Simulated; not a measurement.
# Mg (Im-3m, 1 atom in the cell): converging a phonon calculation, part 2 of 3

Aim: how dense must the meshes and how high the cutoff be for the phonons of Mg (Im-3m, 1 atom in the cell)?

DFT PBEsol, scalar-relativistic, plane waves, PAW.

So far, highest frequency on the path or at a solved wavevector (cm⁻¹): step 3 (phonons on a q mesh) 256; step 4 (q mesh 2×2×2) 256; step 6 (k-mesh 18×18×18, q mesh 6×6×6) 255. The relaxed cell has a = 3.557 Å (conventional setting).

This is not the structure that Mg takes at ambient pressure and room temperature (hexagonal, No. 194); it is a model or a phase of other conditions.

## 8. Another k mesh, k-mesh 6×6×6, q mesh 2×2×2

The k mesh is changed to 6×6×6 on a small fixed q mesh, to find the coarsest that serves.

File input.yaml:

```yaml
crystal:
  lattice:
    - [-1.778350961, 1.778350961, 1.778350961]
    - [1.778350961, -1.778350961, 1.778350961]
    - [1.778350961, 1.778350961, -1.778350961]
  atoms:
    - { symbol: Mg, position: [0.0, 0.0, 0.0] }
kpoints:
  mp_grid: { grid: [6, 6, 6] }
hamiltonian:
  xc: pbesol
scf:
  occupations: { method: methfessel_paxton, width: 0.15 }
output:
  eigenvalues: true
phonons:
  method: dfpt
  qmesh: [2, 2, 2]
  temperatures: { t_max: 1000, t_step: 50 }
  qpath:
    path:
      - [[0.0, 0.0, 0.0], [0.5, -0.5, 0.5], [0.0, 0.0, 0.5], [0.0, 0.0, 0.0], [0.25, 0.25, 0.25], [0.5, -0.5, 0.5]]
      - [[0.25, 0.25, 0.25], [0.0, 0.0, 0.5]]
    npoints: 10
```

On the command line:

```sh
dft run input.yaml --threads 4 --pin off --max-ram 7168MiB --backend cpu --events-out ev --progress --plain --runs-dir out
```

Numbers of over 12 decimals in the logs are rounded to 6 here.

The program printed:

```text
[...]
Crystal: 1 atoms, lattice volume = 22.496 Å³
Basis set: ecut = 420 eV, 429 PW (Γ), exchange–correlation on 48×48×48 points (8 copies of the dense FFT grid, shifted against one another)
Bands: 9, of which v1, the nominal top of the filled ones, is band 5 counted from 1 (4 counted from 0)
Symmetry: 48 space group operations
k-points: 16 of 216
[...]
SCF iter   1: F=—  HF=-1912.029881 eV  |F-HF|=—  |Δ(HF+E_count)|=         —  Δρ=1.96e-3  dr2=3.13e-4  ethr=1.77e-3  ⟨swp⟩=5.3  Hψ=994  notcnv=0
[...]
SCF iter   6: F=-1912.029420 eV  HF=-1912.029420 eV  |F-HF|=7.50e-12  |Δ(HF+E_count)|=  2.72e-10  S|Δr|=    0.00e0  Δρ=2.09e-7  dr2=2.96e-12  ethr=1.00e-12  ⟨swp⟩=5.1  Hψ=551  notcnv=0
SCF 1 converged in 6 iterations: F = -1912.029420 eV  dr2 = 2.96e-12
[...]
SCF converged after 6 iterations
[...]
Free energy (F): -1912.029420 eV
[...]
Internal energy: -1912.027756 eV  (E = F + TS)
E sigma→0 (E₀):  -1912.029004 eV
Entropy (-TS):   -0.001664 eV (-1.664 meV/atom)
Fermi energy:    6.009153 eV
[...]
--- Band table (eV; the first three rows and the last of 16) ---
[...]
ASR residual: 1.968e-4 → 0.000e0 eV/Å²; symmetrization residual: 2.323e-13 eV/Å²
  ASR residual per site (eV/Å²): 1.97e-4
  Γ frequencies (cm⁻¹): 0.00 0.00 0.00
--- Phonons (arbitrary-q DFPT): 3 irreducible q on the 2×2×2 mesh ---
[...]
interpolated dispersion: 62 rows × 3 modes
[...]
```

Run time: 4.6 s. Hardware: 4 threads of AMD EPYC 7R43, shared host; peak memory 0.37 GiB.

The run finished; it serves as a test, and its numbers are not taken as the result.

## 9. Another k mesh, k-mesh 8×8×8, q mesh 2×2×2

The k mesh is changed to 8×8×8 on a small fixed q mesh, to find the coarsest that serves.

input.yaml, as its differences from that of step 8:

```diff
@@ -8,3 +8,3 @@
 kpoints:
-  mp_grid: { grid: [6, 6, 6] }
+  mp_grid: { grid: [8, 8, 8] }
 hamiltonian:
```

The program printed:

```text
[...]
Crystal: 1 atoms, lattice volume = 22.496 Å³
Basis set: ecut = 420 eV, 429 PW (Γ), exchange–correlation on 48×48×48 points (8 copies of the dense FFT grid, shifted against one another)
Bands: 9, of which v1, the nominal top of the filled ones, is band 5 counted from 1 (4 counted from 0)
Symmetry: 48 space group operations
k-points: 29 of 512
[...]
SCF iter   1: F=—  HF=-1912.015923 eV  |F-HF|=—  |Δ(HF+E_count)|=         —  Δρ=1.88e-3  dr2=3.24e-4  ethr=1.77e-3  ⟨swp⟩=5.3  Hψ=1803  notcnv=0
[...]
SCF iter   7: F=-1912.015397 eV  HF=-1912.015397 eV  |F-HF|=0.00e0  |Δ(HF+E_count)|=  8.91e-11  S|Δr|=    0.00e0  Δρ=4.77e-8  dr2=1.71e-13  ethr=1.00e-12  ⟨swp⟩=5.1  Hψ=932  notcnv=0
SCF 1 converged in 7 iterations: F = -1912.015397 eV  dr2 = 1.71e-13
[...]
SCF converged after 7 iterations
[...]
Free energy (F): -1912.015397 eV
[...]
Internal energy: -1912.014851 eV  (E = F + TS)
E sigma→0 (E₀):  -1912.015261 eV
Entropy (-TS):   -0.000546 eV (-0.546 meV/atom)
Fermi energy:    5.665768 eV
[...]
--- Band table (eV; the first three rows and the last of 29) ---
[...]
ASR residual: 4.626e-5 → 0.000e0 eV/Å²; symmetrization residual: 9.466e-13 eV/Å²
  ASR residual per site (eV/Å²): 4.63e-5
  Γ frequencies (cm⁻¹): 0.00 0.00 0.00
--- Phonons (arbitrary-q DFPT): 3 irreducible q on the 2×2×2 mesh ---
[...]
interpolated dispersion: 62 rows × 3 modes
[...]
```

Run time: 6.8 s. Hardware: 4 threads; peak memory 0.4 GiB.

The run finished; it serves as a test, and its numbers are not taken as the result.

## 10. Another k mesh, k-mesh 12×12×12, q mesh 2×2×2

The k mesh is changed to 12×12×12 on a small fixed q mesh, to find the coarsest that serves.

input.yaml, as its differences from that of step 9:

```diff
@@ -8,3 +8,3 @@
 kpoints:
-  mp_grid: { grid: [8, 8, 8] }
+  mp_grid: { grid: [12, 12, 12] }
 hamiltonian:
```

The program printed:

```text
[...]
Crystal: 1 atoms, lattice volume = 22.496 Å³
Basis set: ecut = 420 eV, 429 PW (Γ), exchange–correlation on 48×48×48 points (8 copies of the dense FFT grid, shifted against one another)
Bands: 9, of which v1, the nominal top of the filled ones, is band 5 counted from 1 (4 counted from 0)
Symmetry: 48 space group operations
k-points: 72 of 1728
[...]
E sigma→0 (E₀):  -1912.018523 eV
Entropy (-TS):   -0.000064 eV (-0.064 meV/atom)
Fermi energy:    5.737475 eV
[...]
--- Band table (eV; the first three rows and the last of 72) ---
[...]
ASR residual: 1.050e-5 → 0.000e0 eV/Å²; symmetrization residual: 1.743e-12 eV/Å²
  ASR residual per site (eV/Å²): 1.05e-5
  Γ frequencies (cm⁻¹): 0.00 0.00 0.00
--- Phonons (arbitrary-q DFPT): 3 irreducible q on the 2×2×2 mesh ---
[...]
interpolated dispersion: 62 rows × 3 modes
[...]
[key lines of the parts left out:]
SCF converged after 7 iterations
Free energy (F): -1912.018539 eV
```

It took 14 s on 4 threads; peak memory 0.49 GiB; 39 s of CPU time.

Frequencies (cm⁻¹) solved at each irreducible wavevector; negative means imaginary. Frequencies by wavevector, by row:

| q in reciprocal lattice units | star | mode 1 | mode 2 | mode 3 |
| --- | --- | --- | --- | --- |
| 0 0 0 | 1 | 0 | 0 | 0 |
| 0 0 -0.5 | 6 | -28.2 | 185.5 | 244.8 |
| -0.5 -0.5 -0.5 | 1 | 232.3 | 232.3 | 232.3 |

Against step 4 (now k-mesh 12×12×12), the highest frequency on the path or at a solved wavevector goes from 256 to 245 cm⁻¹ (-4 %), the lowest mode on the q mesh (acoustic modes at Γ apart) goes from -31.6 cm⁻¹ to -28.2 cm⁻¹ and the lowest frequency on the path goes from -31.5 cm⁻¹ to -28.2 cm⁻¹.

## 11. Another k mesh, q mesh 2×2×2

The k mesh is changed to 16×16×16 on a small fixed q mesh, to find the coarsest that serves.

input.yaml, as its differences from that of step 10:

```diff
@@ -8,3 +8,3 @@
 kpoints:
-  mp_grid: { grid: [12, 12, 12] }
+  mp_grid: { grid: [16, 16, 16] }
 hamiltonian:
```

The program printed:

```text
[...]
Crystal: 1 atoms, lattice volume = 22.496 Å³
Basis set: ecut = 420 eV, 429 PW (Γ), exchange–correlation on 48×48×48 points (8 copies of the dense FFT grid, shifted against one another)
Bands: 9, of which v1, the nominal top of the filled ones, is band 5 counted from 1 (4 counted from 0)
Symmetry: 48 space group operations
k-points: 145 of 4096
[...]
E sigma→0 (E₀):  -1912.022301 eV
Entropy (-TS):   0.000016 eV (0.016 meV/atom)
Fermi energy:    5.809217 eV
[...]
--- Band table (eV; the first three rows and the last of 145) ---
[...]
ASR residual: 1.573e-6 → 0.000e0 eV/Å²; symmetrization residual: 3.809e-13 eV/Å²
  ASR residual per site (eV/Å²): 1.57e-6
  Γ frequencies (cm⁻¹): 0.00 0.00 0.00
--- Phonons (arbitrary-q DFPT): 3 irreducible q on the 2×2×2 mesh ---
[...]
interpolated dispersion: 62 rows × 3 modes
[...]
[key lines of the parts left out:]
SCF converged after 7 iterations
Free energy (F): -1912.022297 eV
```

Elapsed: 26 s, on 4 threads; peak memory 0.72 GiB; 79 s of CPU time.

Frequencies (cm⁻¹) solved at each irreducible wavevector; negative means imaginary. Frequencies by wavevector, by row:

| q in reciprocal lattice units | star | mode 1 | mode 2 | mode 3 |
| --- | --- | --- | --- | --- |
| 0 0 0 | 1 | 0 | 0 | 0 |
| 0 0 -0.5 | 6 | -31.6 | 185.2 | 255.7 |
| -0.5 -0.5 -0.5 | 1 | 238.2 | 238.2 | 238.2 |

## 12. Another k mesh, k-mesh 24×24×24, q mesh 2×2×2

The k mesh is changed to 24×24×24 on a small fixed q mesh, to find the coarsest that serves.

input.yaml, as its differences from that of step 11:

```diff
@@ -8,3 +8,3 @@
 kpoints:
-  mp_grid: { grid: [16, 16, 16] }
+  mp_grid: { grid: [24, 24, 24] }
 hamiltonian:
```

The program printed:

```text
[...]
Crystal: 1 atoms, lattice volume = 22.496 Å³
Basis set: ecut = 420 eV, 429 PW (Γ), exchange–correlation on 48×48×48 points (8 copies of the dense FFT grid, shifted against one another)
Bands: 9, of which v1, the nominal top of the filled ones, is band 5 counted from 1 (4 counted from 0)
Symmetry: 48 space group operations
k-points: 413 of 13824
[...]
E sigma→0 (E₀):  -1912.023293 eV
Entropy (-TS):   0.000263 eV (0.263 meV/atom)
Fermi energy:    5.789308 eV
[...]
--- Band table (eV; the first three rows and the last of 413) ---
[...]
ASR residual: 9.918e-8 → 0.000e0 eV/Å²; symmetrization residual: 9.104e-13 eV/Å²
  ASR residual per site (eV/Å²): 9.92e-8
  Γ frequencies (cm⁻¹): 0.00 0.00 0.00
--- Phonons (arbitrary-q DFPT): 3 irreducible q on the 2×2×2 mesh ---
[...]
interpolated dispersion: 62 rows × 3 modes
[...]
[key lines of the parts left out:]
SCF converged after 7 iterations
Free energy (F): -1912.023227 eV
```

Run time: 82 s. Hardware: 4 threads; peak memory 1.6 GiB.

Against step 4 (now k-mesh 24×24×24), the lowest mode on the q mesh (acoustic modes at Γ apart) goes from -31.6 cm⁻¹ to -27.8 cm⁻¹ and the lowest frequency on the path goes from -31.5 cm⁻¹ to -27.8 cm⁻¹.

## 13. Comparing the runs

Times are for 4 threads of AMD EPYC 7R43, shared host. The runs compared:

| no. | k-mesh | lowest mode on the q mesh (acoustic modes at Γ apart) (cm⁻¹) | highest frequency on the path or at a solved wavevector (cm⁻¹) | time | memory (GiB) |
| --- | --- | --- | --- | --- | --- |
| 1 | 12×12×12 | -28.17 | 244.8 | 14 s | 0.49 |
| 2 | 16×16×16 | -31.55 | 255.7 | 26 s | 0.72 |
| 3 | 24×24×24 | -27.77 | 251.7 | 82 s | 1.6 |

The runs together. The phonon density of states by wavenumber; read off at these points; values in 1/cm⁻¹/cell:

| wavenumber (cm⁻¹) | 12×12×12 | 16×16×16 | 24×24×24 |
| --- | --- | --- | --- |
| -28 | 3.0e-5 | 2.4e-4 | 2.0e-5 |
| -12 | 7.4e-4 | 8.3e-4 | 6.9e-4 |
| -2 | 0.00108 | 0.00113 | 0.00102 |
| 12 | 0.00166 | 0.00163 | 0.00162 |
| 22 | 0.00258 | 0.00246 | 0.00252 |
| 38 | 0.00401 | 0.00383 | 0.00387 |
| 52 | 0.00592 | 0.0057 | 0.00579 |
| 62 | 0.00719 | 0.00695 | 0.00695 |
| 78 | 0.00864 | 0.0084 | 0.00845 |
| 92 | 0.0104 | 0.0103 | 0.0103 |
| 102 | 0.0116 | 0.0115 | 0.0115 |
| 118 | 0.0103 | 0.00998 | 0.0102 |
| 128 | 0.00964 | 0.0094 | 0.0095 |
| 142 | 0.00985 | 0.00952 | 0.00962 |
| 158 | 0.0114 | 0.0108 | 0.0110 |
| 168 | 0.0135 | 0.0126 | 0.0129 |
| 182 | 0.0247 | 0.0208 | 0.0224 |
| 198 | 0.0180 | 0.0169 | 0.0169 |
| 208 | 0.0174 | 0.0157 | 0.0160 |
| 222 | 0.0249 | 0.0174 | 0.019 |
| 232 | 0.0428 | 0.0269 | 0.0340 |
| 248 | 0 | 0.0177 | 0.0133 |

## 14. Another cutoff, cutoff 170 eV, q mesh 2×2×2

The cutoff is set to 170 eV on a small fixed q mesh.

input.yaml, as its differences from that of step 12:

```diff
@@ -8,3 +8,3 @@
 kpoints:
-  mp_grid: { grid: [24, 24, 24] }
+  mp_grid: { grid: [16, 16, 16] }
 hamiltonian:
@@ -24 +24,3 @@
     npoints: 10
+basis:
+  ecutwfc: 170
```

The program printed:

```text
Warning: basis.ecutwfc = 170 eV is below the records' recommended 420 eV, and the density's cutoff is lower with it unless basis.ecutrho_ratio is high enough to keep the records' density cutoff: compare with a run at a higher cutoff
[...]
Crystal: 1 atoms, lattice volume = 22.496 Å³
Basis set: ecut = 170 eV, 135 PW (Γ), exchange–correlation on 30×30×30 points (8 copies of the dense FFT grid, shifted against one another)
Bands: 9, of which v1, the nominal top of the filled ones, is band 5 counted from 1 (4 counted from 0)
Symmetry: 48 space group operations
k-points: 145 of 4096
[...]
SCF iter   1: F=—  HF=-1905.987784 eV  |F-HF|=—  |Δ(HF+E_count)|=         —  Δρ=5.98e-2  dr2=2.08e-1  ethr=1.77e-3  ⟨swp⟩=4.0  Hψ=7871  notcnv=0
[...]
SCF iter   7: F=-1905.616059 eV  HF=-1905.616059 eV  |F-HF|=4.55e-13  |Δ(HF+E_count)|=  4.55e-11  S|Δr|=    0.00e0  Δρ=4.28e-8  dr2=1.42e-13  ethr=1.00e-12  ⟨swp⟩=4.2  Hψ=4187  notcnv=0
the search or the solves at the SCF's close seem to have found levels that the self-consistency loop had missed (the run counts 1). By its estimate they hold under 1e-12 electrons; where the run keeps them, the occupations were computed again with them
SCF 1 converged in 7 iterations: F = -1905.616059 eV  dr2 = 1.42e-13
[...]
SCF converged after 7 iterations
[...]
Free energy (F): -1905.616059 eV
[...]
Internal energy: -1905.616093 eV  (E = F + TS)
E sigma→0 (E₀):  -1905.616068 eV
Entropy (-TS):   0.000034 eV (0.034 meV/atom)
Fermi energy:    5.776322 eV
[...]
--- Band table (eV; the first three rows and the last of 145) ---
[...]
ASR residual: 2.898e-3 → 0.000e0 eV/Å²; symmetrization residual: 3.032e-12 eV/Å²
  ASR residual per site (eV/Å²): 2.90e-3
  Γ frequencies (cm⁻¹): 0.00 0.00 0.00
--- Phonons (arbitrary-q DFPT): 3 irreducible q on the 2×2×2 mesh ---
[...]
interpolated dispersion: 62 rows × 3 modes
[...]
zero-point energy: 0.051142 eV/cell   skipped modes (ω ≤ 0): 3   left out of the sums: 7.23e-5 of the cell's modes: C_V's classical limit lies that fraction below 3 k_B per atom; for a crystal, a wire or a layer, F and S can be off by more, and a phonons.interpolated_qmesh denser along its periods is the remedy for the sampling
```

The job ended after 13 s (4 threads; peak memory 0.57 GiB; 39 s of CPU time).

The run finished; it serves as a test, and its numbers are not taken as the result.

## 15. Another cutoff, cutoff 230 eV, q mesh 2×2×2

The cutoff is set to 230 eV on a small fixed q mesh.

input.yaml, as its differences from that of step 14:

```diff
@@ -25,2 +25,2 @@
 basis:
-  ecutwfc: 170
+  ecutwfc: 230
```

The program printed:

```text
[...]
Crystal: 1 atoms, lattice volume = 22.496 Å³
Basis set: ecut = 230 eV, 177 PW (Γ), exchange–correlation on 32×32×32 points (8 copies of the dense FFT grid, shifted against one another)
Bands: 9, of which v1, the nominal top of the filled ones, is band 5 counted from 1 (4 counted from 0)
Symmetry: 48 space group operations
k-points: 145 of 4096
[...]
SCF iter   1: F=—  HF=-1911.537480 eV  |F-HF|=—  |Δ(HF+E_count)|=         —  Δρ=1.21e-2  dr2=7.18e-3  ethr=1.77e-3  ⟨swp⟩=4.9  Hψ=7839  notcnv=0
[...]
SCF iter   6: F=-1911.525859 eV  HF=-1911.525859 eV  |F-HF|=2.27e-13  |Δ(HF+E_count)|=  2.71e-11  S|Δr|=    0.00e0  Δρ=2.51e-8  dr2=8.52e-14  ethr=1.00e-12  ⟨swp⟩=4.0  Hψ=4942  notcnv=0
SCF 1 converged in 6 iterations: F = -1911.525859 eV  dr2 = 8.52e-14
[...]
SCF converged after 6 iterations
[...]
Free energy (F): -1911.525859 eV
[...]
Internal energy: -1911.525887 eV  (E = F + TS)
E sigma→0 (E₀):  -1911.525866 eV
Entropy (-TS):   0.000029 eV (0.029 meV/atom)
Fermi energy:    5.814377 eV
[...]
--- Band table (eV; the first three rows and the last of 145) ---
[...]
ASR residual: 2.389e-5 → 0.000e0 eV/Å²; symmetrization residual: 2.425e-12 eV/Å²
  ASR residual per site (eV/Å²): 2.39e-5
  Γ frequencies (cm⁻¹): 0.00 0.00 0.00
--- Phonons (arbitrary-q DFPT): 3 irreducible q on the 2×2×2 mesh ---
[...]
interpolated dispersion: 62 rows × 3 modes
[...]
```

It took 14 s on 4 threads; peak memory 0.52 GiB; 43 s of CPU time.

The run finished; it serves as a test, and its numbers are not taken as the result.

[end of part 2 of 3]

[Logs are printed without paths, hosts, clocks, repeated set-up lines and the standing remarks that a program may print on its own settings, such as how far it seeks lower states.]

[Hosts, paths, dates, database ids (printed as entryN), source tags and the programs' standing remarks are cut or masked in the printed files.]
